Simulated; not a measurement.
**Angle-resolved view of bilayer SnO**

How far below the vacuum do the levels of bilayer SnO lie, and where along the normal do they sit?

Method: DFT, PBEsol, plane-wave PAW, default files, scalar-relativistic, in the first sound run; inputs show where later runs differ.

## (1) The starting structure

The cell holds 8 atoms: 4 Sn and 4 O. Its edges and angles: a = 3.799 Å, b = 3.799 Å, c = 23.296 Å, α = 90.0°, β = 90.0°, γ = 82.3°. It derives from SnO. How the cell was made: sheets cut from a layered crystal; 2 sheets. Regions: L1, 1 atom (1 Sn); L2, 2 atoms (2 O); L3, 1 atom (1 Sn); rest, 4 atoms (2 Sn and 2 O). Vacuum lies along c.

## (2) Relaxation

Levels and vacuum steps follow bond lengths, so the atoms are relaxed first. A dispersion term is on, which sets the spacing of the sheets.

Contents of input.yaml:

```yaml
crystal:
  lattice:
    - [3.798631332, 0.0, 0.0]
    - [0.507972433, 3.764513781, 0.0]
    - [0.0, 0.0, 23.29552]
  atoms:
    - { symbol: Sn, position: [0.0, 0.0, 0.678049685] }
    - { symbol: O, position: [0.07, 0.43, 0.620768285] }
    - { symbol: O, position: [0.43, 0.07, 0.620768285] }
    - { symbol: Sn, position: [0.441, 0.441, 0.560622815] }
    - { symbol: Sn, position: [0.0, 0.0, 0.439377185] }
    - { symbol: O, position: [0.93, 0.57, 0.382095785] }
    - { symbol: O, position: [0.57, 0.93, 0.382095785] }
    - { symbol: Sn, position: [0.559, 0.559, 0.321950315] }
kpoints:
  mp_grid: { grid: [6, 6, 1] }
scf:
  occupations: { method: fermi_dirac, width: 0.02 }
  n_extra_bands: 8
hamiltonian:
  xc: pbesol
  pseudopotentials: { kind: paw }
  dispersion: d3bj
output:
  forces: true
  write_potential: true
  volumetric_format: []
relax:
  f_tol: 0.03
  max_steps: 45
```

Started as:

```console
dft run input.yaml --threads 4 --pin off --max-ram 10240MiB --backend cpu --events-out ev --progress --plain --runs-dir out
```

Numbers of over 12 decimals in the logs are rounded to 6 here.

The program printed:

```text
scf.n_extra_bands = 8 over 40 filled bands (N_el = 80.0): the run solves 48 bands
Engine: dft, aarch64-unknown-linux-gnu
Pseudopotentials: kind: paw
Pseudopotential: Sn, paw, valence charge 14, recommended cutoff 420 eV (normal), Sn.paw
Pseudopotential: O, paw, valence charge 6, recommended cutoff 420 eV (normal), O.paw
Functional definition: PBEsol
  exchange = pbesol_x
  correlation = pbesol_c
Crystal: 8 atoms, lattice volume = 333.126 Å³
Basis set: ecut = 420 eV, 6569 PW (Γ), exchange–correlation on 54×54×320 points (8 copies of the dense FFT grid, shifted against one another)
Bands: 48, of which v1, the nominal top of the filled ones, is band 40 counted from 1 (39 counted from 0)
Symmetry: 2 space group operations
Space group: Cm (ITA 8), of the structure as read, at distance tolerance 6.9e-5 Å
k-points: 13 of 36 (time reversal used)
Non-local potential: Sn, projectors of the file, l = 0: 2, l = 1: 2, l = 2: 2, l = 3: 2
Non-local potential: O, projectors of the file, l = 0: 2, l = 1: 2, l = 2: 1
PAW form: soft (Blöchl's): semilocal exchange-correlation on the pseudo side does not see the compensation charge
PAW frozen core: Sn, regenerated for the run's functional, and the local potential with it (the file was generated under x = pbe(κ = 0.804, μ = 0.219515), c = pbe(β = 0.066725))
PAW frozen core: O, regenerated for the run's functional, and the local potential with it (the file was generated under x = pbe(κ = 0.804, μ = 0.219515), c = pbe(β = 0.066725))
PAW one-centre angular grid: Sn, 590 points (default); XC on 64 Gauss nodes
PAW one-centre angular grid: O, 110 points (default); XC on 64 Gauss nodes
Initial density: superposition of atomic densities (neutral atoms: chi_scale 0, normalization atom), corrected by the library's trained network
Initial wavefunctions: pseudopotential atomic-orbital guess
Functional: x = pbesol(κ = 0.804, μ = 0.123457), c = pbesol(β = 0.046)
SCF iter   1: F=—  HF=-26036.088778 eV  |F-HF|=—  |Δ(HF+E_count)|=         —  Δρ=8.26e-3  dr2=1.47e-1  ethr=1.77e-3  ⟨swp⟩=7.9  Hψ=2595  notcnv=0
preconditioner: auto → LDOS  [metal: Δε(μ)=0.051 eV  Ē_g=16.831 eV  σ=0.020 eV  W_gap=0.46  n_scr=58 (ndim 8)  ℏωp=18.2 eV  f_vac=0.500  D(μ)=3.26/eV (n_scr^D=8)  β→1.0]
SCF iter   2: F=—  HF=-26036.075978 eV  |F-HF|=—  |Δ(HF+E_count)|=   1.28e-2  Δρ=5.89e-3  dr2=9.17e-2  ethr=1.84e-4  ⟨swp⟩=3.1  Hψ=1396  notcnv=0  defer=22
SCF iter   3: F=—  HF=-26036.057520 eV  |F-HF|=—  |Δ(HF+E_count)|=   1.85e-2  Δρ=1.13e-3  dr2=5.31e-3  ethr=1.15e-4  ⟨swp⟩=2.3  Hψ=932  notcnv=0  defer=22
SCF iter   4: F=—  HF=-26036.057307 eV  |F-HF|=—  |Δ(HF+E_count)|=   2.13e-4  Δρ=2.67e-4  dr2=5.20e-4  ethr=6.64e-6  ⟨swp⟩=2.2  Hψ=910  notcnv=0  defer=22
SCF iter   5: F=—  HF=-26036.057317 eV  |F-HF|=—  |Δ(HF+E_count)|=   9.63e-6  Δρ=9.66e-5  dr2=6.04e-5  ethr=6.51e-7  ⟨swp⟩=2.0  Hψ=1079  notcnv=0  defer=22
SCF iter   6: F=-26036.057351 eV  HF=-26036.057352 eV  |F-HF|=8.68e-7  |Δ(HF+E_count)|=   3.45e-5  Δρ=4.37e-5  dr2=1.26e-5  ethr=2.81e-8  ⟨swp⟩=12.5  Hψ=6207  notcnv=0
SCF 1 converged in 6 iterations: F = -26036.057351 eV  dr2 = 1.26e-5
  greatest PAW one-centre occupation: 0.993 electrons in one spin orbital (limit 2), on the Sn atom at site 0 (counted from 0), in its partial waves of l = 2
relax step   1: F+E_penalty+E_count = -26036.05735069 eV  Δ(F+E_penalty+E_count) = +0.000e0 eV  max|allowed force component| = 6.977e0 eV/Å  Δτ_max = 0.0000 Å  (6 SCF iters, dr2 threshold 2.25e-5 eV, accepted)
Initial density: handed on by an earlier stage of this run
Initial wavefunctions: those handed on with the density
iter 1 solved again at ethr=9.16e-4 eV; its pass at ethr=3.10e-3 eV (dr2=7.33e-1 eV) is discarded
SCF iter   1: F=—  HF=-26041.671954 eV  |F-HF|=—  |Δ(HF+E_count)|=         —  Δρ=1.55e-2  dr2=7.34e-1  ethr=9.16e-4  ⟨swp⟩=1.0  Hψ=3095  notcnv=0  defer=13
preconditioner: auto → Resta (q_TF=auto, 2.151 Å⁻¹)  ε∞=2.1  [insulator: Δε(μ)=1.563 eV  Ē_g=17.391 eV  σ=0.020 eV  W_gap=1.00  n_scr=58 (ndim 8)  ℏωp=18.2 eV  f_vac=0.517  D(μ)=0.00/eV (n_scr^D=0)  ε∞_Penn≈2.1  vacuum switching on, ρ_ref=2.2e-2 e/Å³]
SCF iter   2: F=—  HF=-26041.480819 eV  |F-HF|=—  |Δ(HF+E_count)|=   1.91e-1  Δρ=7.06e-3  dr2=1.47e-1  ethr=9.16e-4  ⟨swp⟩=3.0  Hψ=947  notcnv=0  defer=15
SCF iter   3: F=—  HF=-26041.459796 eV  |F-HF|=—  |Δ(HF+E_count)|=   2.10e-2  Δρ=4.36e-3  dr2=5.14e-2  ethr=1.83e-4  ⟨swp⟩=3.0  Hψ=1035  notcnv=0  defer=37
SCF iter   4: F=—  HF=-26041.450980 eV  |F-HF|=—  |Δ(HF+E_count)|=   8.82e-3  Δρ=1.28e-3  dr2=2.98e-3  ethr=6.42e-5  ⟨swp⟩=2.2  Hψ=905  notcnv=0  defer=37
SCF iter   5: F=—  HF=-26041.451163 eV  |F-HF|=—  |Δ(HF+E_count)|=   1.82e-4  Δρ=5.19e-4  dr2=8.78e-4  ethr=3.72e-6  ⟨swp⟩=2.0  Hψ=906  notcnv=0  defer=38
SCF iter   6: F=—  HF=-26041.451145 eV  |F-HF|=—  |Δ(HF+E_count)|=   1.74e-5  Δρ=1.94e-4  dr2=1.93e-4  ethr=1.10e-6  ⟨swp⟩=2.0  Hψ=809  notcnv=0  defer=38
SCF iter   7: F=-26041.451137 eV  HF=-26041.451133 eV  |F-HF|=3.99e-6  |Δ(HF+E_count)|=   1.22e-5  Δρ=6.29e-5  dr2=1.14e-5  ethr=1.25e-7  ⟨swp⟩=11.9  Hψ=6156  notcnv=0
SCF 2 converged in 7 iterations: F = -26041.451137 eV  dr2 = 1.14e-5
  greatest PAW one-centre occupation: 0.994 electrons in one spin orbital (limit 2), on the Sn atom at site 0 (counted from 0), in its partial waves of l = 2
relax step   2: F+E_penalty+E_count = -26041.45113701 eV  Δ(F+E_penalty+E_count) = -5.394e0 eV  max|allowed force component| = 2.974e0 eV/Å  Δτ_max = 0.1941 Å  (7 SCF iters, dr2 threshold 1.00e-4 eV, accepted)
iter 1 solved again at ethr=1.01e-3 eV; its pass at ethr=3.10e-3 eV (dr2=8.07e-1 eV) is discarded
SCF iter   1: F=—  HF=-26043.110122 eV  |F-HF|=—  |Δ(HF+E_count)|=         —  Δρ=1.33e-2  dr2=8.10e-1  ethr=1.01e-3  ⟨swp⟩=1.0  Hψ=2830  notcnv=0  defer=15
preconditioner: auto → Resta (q_TF=auto, 2.151 Å⁻¹)  ε∞=2.1  [insulator: Δε(μ)=1.664 eV  Ē_g=17.690 eV  σ=0.020 eV  W_gap=1.00  n_scr=58 (ndim 8)  ℏωp=18.2 eV  f_vac=0.524  D(μ)=0.00/eV (n_scr^D=0)  ε∞_Penn≈2.1  vacuum switching on, ρ_ref=2.3e-2 e/Å³]
SCF iter   2: F=—  HF=-26042.855835 eV  |F-HF|=—  |Δ(HF+E_count)|=   2.54e-1  Δρ=6.30e-3  dr2=9.82e-2  ethr=1.01e-3  ⟨swp⟩=2.8  Hψ=938  notcnv=0  defer=19
SCF iter   3: F=—  HF=-26042.828657 eV  |F-HF|=—  |Δ(HF+E_count)|=   2.72e-2  Δρ=2.06e-3  dr2=2.29e-2  ethr=1.23e-4  ⟨swp⟩=2.8  Hψ=1022  notcnv=0  defer=40
SCF iter   4: F=—  HF=-26042.825034 eV  |F-HF|=—  |Δ(HF+E_count)|=   3.62e-3  Δρ=1.08e-3  dr2=4.26e-3  ethr=2.86e-5  ⟨swp⟩=3.3  Hψ=965  notcnv=0  defer=40
SCF iter   5: F=—  HF=-26042.824444 eV  |F-HF|=—  |Δ(HF+E_count)|=   5.90e-4  Δρ=3.54e-4  dr2=3.84e-4  ethr=5.33e-6  ⟨swp⟩=2.0  Hψ=903  notcnv=0  defer=40
SCF iter   6: F=-26042.824428 eV  HF=-26042.824419 eV  |F-HF|=8.81e-6  |Δ(HF+E_count)|=   2.53e-5  Δρ=9.65e-5  dr2=2.33e-5  ethr=1.25e-7  ⟨swp⟩=12.1  Hψ=6585  notcnv=0
SCF 3 converged in 6 iterations: F = -26042.824428 eV  dr2 = 2.33e-5
  greatest PAW one-centre occupation: 0.994 electrons in one spin orbital (limit 2), on the Sn atom at site 4 (counted from 0), in its partial waves of l = 2
relax step   3: F+E_penalty+E_count = -26042.82442763 eV  Δ(F+E_penalty+E_count) = -1.373e0 eV  max|allowed force component| = 8.277e-1 eV/Å  Δτ_max = 0.1949 Å  (6 SCF iters, dr2 threshold 1.00e-4 eV, accepted)
[...]
relax step   4: F+E_penalty+E_count = -26042.99576219 eV  Δ(F+E_penalty+E_count) = -1.713e-1 eV  max|allowed force component| = 3.306e-1 eV/Å  Δτ_max = 0.1915 Å  (7 SCF iters, dr2 threshold 5.31e-5 eV, accepted)
[...]
relax step   5: F+E_penalty+E_count = -26043.12943377 eV  Δ(F+E_penalty+E_count) = -1.337e-1 eV  max|allowed force component| = 1.568e-1 eV/Å  Δτ_max = 0.1961 Å  (8 SCF iters, dr2 threshold 8.46e-6 eV, accepted)
[...]
relax step   6: F+E_penalty+E_count = -26043.16689810 eV  Δ(F+E_penalty+E_count) = -3.746e-2 eV  max|allowed force component| = 6.689e-2 eV/Å  Δτ_max = 0.1236 Å  (7 SCF iters, dr2 threshold 3.92e-6 eV, accepted)
[...]
relax step   7: F+E_penalty+E_count = -26043.16623330 eV  Δ(F+E_penalty+E_count) = +6.648e-4 eV  max|allowed force component| = 1.702e-1 eV/Å  Δτ_max = 0.0710 Å  (8 SCF iters, rejected (line search))
SCF iter   1: F=—  HF=-26043.176115 eV  |F-HF|=—  |Δ(HF+E_count)|=         —  Δρ=2.48e-3  dr2=2.00e-2  ethr=2.48e-4  ⟨swp⟩=5.0  Hψ=1570  notcnv=0  defer=32
preconditioner: auto → Resta (q_TF=auto, 2.151 Å⁻¹)  ε∞=2.1  [insulator: Δε(μ)=0.697 eV  Ē_g=17.739 eV  σ=0.020 eV  W_gap=1.00  n_scr=58 (ndim 8)  ℏωp=18.2 eV  f_vac=0.558  D(μ)=0.00/eV (n_scr^D=0)  ε∞_Penn≈2.1  vacuum switching on, ρ_ref=2.3e-2 e/Å³]
SCF iter   2: F=—  HF=-26043.170696 eV  |F-HF|=—  |Δ(HF+E_count)|=   5.42e-3  Δρ=1.17e-3  dr2=3.46e-3  ethr=2.49e-5  ⟨swp⟩=2.2  Hψ=981  notcnv=0  defer=34
SCF iter   3: F=—  HF=-26043.170011 eV  |F-HF|=—  |Δ(HF+E_count)|=   6.85e-4  Δρ=4.66e-4  dr2=1.03e-3  ethr=4.32e-6  ⟨swp⟩=2.1  Hψ=894  notcnv=0  defer=34
SCF iter   4: F=—  HF=-26043.169865 eV  |F-HF|=—  |Δ(HF+E_count)|=   1.46e-4  Δρ=1.19e-4  dr2=2.60e-5  ethr=1.29e-6  ⟨swp⟩=2.1  Hψ=796  notcnv=0  defer=34
SCF iter   5: F=—  HF=-26043.169611 eV  |F-HF|=—  |Δ(HF+E_count)|=   2.54e-4  Δρ=3.27e-5  dr2=5.28e-6  ethr=3.25e-8  ⟨swp⟩=2.1  Hψ=823  notcnv=0  defer=34
SCF iter   6: F=—  HF=-26043.169611 eV  |F-HF|=—  |Δ(HF+E_count)|=   1.51e-7  Δρ=2.45e-5  dr2=3.33e-6  ethr=6.60e-9  ⟨swp⟩=2.0  Hψ=843  notcnv=0  defer=34
SCF iter   7: F=—  HF=-26043.169611 eV  |F-HF|=—  |Δ(HF+E_count)|=   3.18e-7  Δρ=1.03e-5  dr2=5.34e-7  ethr=4.16e-9  ⟨swp⟩=1.8  Hψ=628  notcnv=0  defer=34
SCF iter   8: F=-26043.169611 eV  HF=-26043.169611 eV  |F-HF|=4.36e-8  |Δ(HF+E_count)|=   3.85e-8  Δρ=3.18e-6  dr2=5.50e-8  ethr=1.25e-10  ⟨swp⟩=11.1  Hψ=4927  notcnv=0
SCF 8 converged in 8 iterations: F = -26043.169611 eV  dr2 = 5.50e-8
relax step   8: F+E_penalty+E_count = -26043.16961104 eV  Δ(F+E_penalty+E_count) = -2.713e-3 eV  max|allowed force component| = 8.017e-3 eV/Å  Δτ_max = 0.0355 Å  (8 SCF iters, accepted)
NSCF: frozen V_eff on 13 k-points
the band table was solved once a step of the walk had ended and its energy, with any forces and stress, was formed, with the checks that follow a solve (3605 applications of the Hamiltonian). They found nothing against the state; the energy, forces and stress were not computed again (output.eigenvalues in the input reference)
WARN: The output density's exchange-correlation potential varies sharply where the density is thin. Do not read a vacuum level from v_tot or v_xc, or from such a field of the output density. On a cell that repeats whose density bears no net charge and no dipole along the vacuum's axis use v_es (v_loc + v_h of the components); under efield.dipole_correction with no amplitude use v_es + v_field, which holds any externa [...]
SCF converged after 8 iterations
Free energy (F): -26043.169611 eV
Harris-Foulkes:  -26043.169611 eV  (|F-HF|=4.36e-8)
Internal energy: -26043.169611 eV  (E = F + TS)
E sigma→0 (E₀):  -26043.169611 eV
Fermi energy:    1.753820 eV
--- Per-component energies (eV) ---
  E_band       = -1020.862091
  E_kinetic    = 1448.232638
  E_local      = -65517.309615  (includes V_loc(G=0)·N_el)
  E_nonlocal   = 72.613187
  E_hartree    = 32648.533341
  E_xc         = -1808.749688
  E_vxc        = -761.762224  (∫ρ·V_xc dr)
  E_paw        = -16868.956939  (= ΣΔE_a)
  E_vpaw       = -1559.725097  (= ΣTr[D̂ρ^β])
  E_aug_tail   = 0.009567  (compensation charges beyond the density's cutoff)
  E_ewald      = 23982.483788
  E_disp       = -1.306401  (pairwise vdW)
  E_core_change = 1.280511  (= ΣΔE_core)
  E_smearing   = -0.000000  (= −TS)
  E_closure    = 0.000000  (closes the sum)
  Σ components = -26043.169611   (vs F -26043.169611, Δ=0.00e0)
--- Forces (eV/Å), atoms counted from 1 ---
  atom   1  Sn     0.00135573     0.00118508    -0.00110414
  atom   2  O     -0.00051426     0.00120891    -0.00320905
  atom   3  O      0.00112928    -0.00067131    -0.00320905
  atom   4  Sn    -0.00088939    -0.00077744    -0.00801692
  atom   5  Sn     0.00037254     0.00032564     0.00605291
  atom   6  O     -0.00091324     0.00061257     0.00413033
  atom   7  O      0.00048494    -0.00098695     0.00413033
  atom   8  Sn    -0.00102555    -0.00089646     0.00122649
  max |Σ_I F_I| component: 9.00e-7 eV/Å
--- Band table (eV; the first three rows and the last of 13) ---
  k-point 0: bands = [... 36 lower, -0.3499, -0.3322, 0.0451, 1.3842, 3.3651, 3.5209, 3.5972, 4.5157, ... 4 higher]
  k-point 1: bands = [... 36 lower, -0.7299, -0.4868, 0.1296, 1.3948, 3.4446, 4.1586, 4.2172, 4.2488, ... 4 higher]
  k-point 2: bands = [... 36 lower, -1.2817, -0.3281, 0.2036, 0.5049, 3.6247, 4.1172, 4.3585, 5.2438, ... 4 higher]
  k-point 12: bands = [... 36 lower, -0.0278, -0.0123, 0.0887, 0.0898, 2.0805, 2.3269, 4.1756, 4.3032, ... 4 higher]
--- Relaxed structure (8 steps of the walk, 7 accepted, 0 SCFs on fresh bases) ---
  F+E_penalty+E_count = -26043.16961104 eV   max|allowed force component| = 8.017e-3 eV/Å
  atoms:
    - { symbol: Sn, position: [-0.000464075, -0.000464075, 0.650468] }
    - { symbol: O, position: [-0.000343505, 0.499600, 0.600633] }
    - { symbol: O, position: [0.499600, -0.000343505, 0.600633] }
    - { symbol: Sn, position: [0.499694, 0.499694, 0.550792] }
    - { symbol: Sn, position: [0.000334988, 0.000334988, 0.450644] }
    - { symbol: O, position: [1.000391, 0.500347, 0.400798] }
    - { symbol: O, position: [0.500347, 1.000391, 0.400798] }
    - { symbol: Sn, position: [0.500442, 0.500442, 0.350963] }
```

Run time: 41 s. Hardware: 4 threads of Arm Neoverse V1, shared host; peak memory 0.72 GiB; 2.6 min of CPU time.

Step by step:

```tsv
step	energy less that of the first step (eV)	largest force component (eV/Å)
1	0.0000	6.9768
2	-5.3938	2.9739
3	-6.7671	0.8277
4	-6.9384	0.3306
5	-7.0721	0.1568
6	-7.1095	0.0669
7	-7.1089	0.1702
8	-7.1123	0.0080
```

Relaxation step 7 was tried and not accepted.

Forces are held to the 2 operations that the run works with; a distortion that breaks them can't arise in this run.

The atoms that moved most (Å):

```tsv
atom	dx	dy	dz	length
Sn8	-0.252	-0.220	0.676	0.754
Sn1	-0.002	-0.002	-0.643	0.643
O3	0.229	-0.265	-0.469	0.585
O2	-0.232	0.262	-0.469	0.585
O6	0.232	-0.262	0.436	0.559
O7	-0.229	0.265	0.436	0.559
Sn4	0.253	0.221	-0.229	0.406
Sn5	0.001	0.001	0.262	0.262
```

The relaxed structure:

```cif
data_structure
_symmetry_space_group_name_H-M 'P 1'
_symmetry_Int_Tables_number 1
_cell_length_a 3.7986
_cell_length_b 3.7986
_cell_length_c 23.2955
_cell_angle_alpha 90.000
_cell_angle_beta 90.000
_cell_angle_gamma 82.315
_cell_volume 333.13
loop_
_atom_site_label
_atom_site_type_symbol
_atom_site_fract_x
_atom_site_fract_y
_atom_site_fract_z
_atom_site_occupancy
Sn1 Sn 0.99954 0.99954 0.65047 1
O2 O 0.99966 0.49960 0.60063 1
O3 O 0.49960 0.99966 0.60063 1
Sn4 Sn 0.49969 0.49969 0.55079 1
Sn5 Sn 0.00033 0.00033 0.45064 1
O6 O 0.00039 0.50035 0.40080 1
O7 O 0.50035 0.00039 0.40080 1
Sn8 Sn 0.50044 0.50044 0.35096 1
```

Numbers from this step:

```
free energy                                                         : -26043.1696 eV
Fermi energy                                                        : 1.754 eV
symmetry operations                                                 : 2
gap on the k-mesh                                                   : 0.6857 eV
ionisation potential, upper face                                    : 4.529 eV
upper vacuum level less the lowest empty level (Kohn–Sham affinity) : 3.844 eV
ionisation potential, lower face                                    : 4.529 eV
```

The relaxation ends 889 meV an atom lower, with a largest force component of 0.0080 eV/Å.

(Continued in part 2 of 3.)

[Logs are printed without paths, hosts, clocks, repeated set-up lines and the standing remarks that a program may print on its own settings, such as how far it seeks lower states.]

[Hosts, paths, dates, database ids (printed as entryN), source tags and the programs' standing remarks are cut or masked in the printed files.]

[Maps of the electrostatic potential energy from the program leave out the sawtooth potential of an applied field or a dipole correction, so their vacuum need not be flat; work functions include it.]
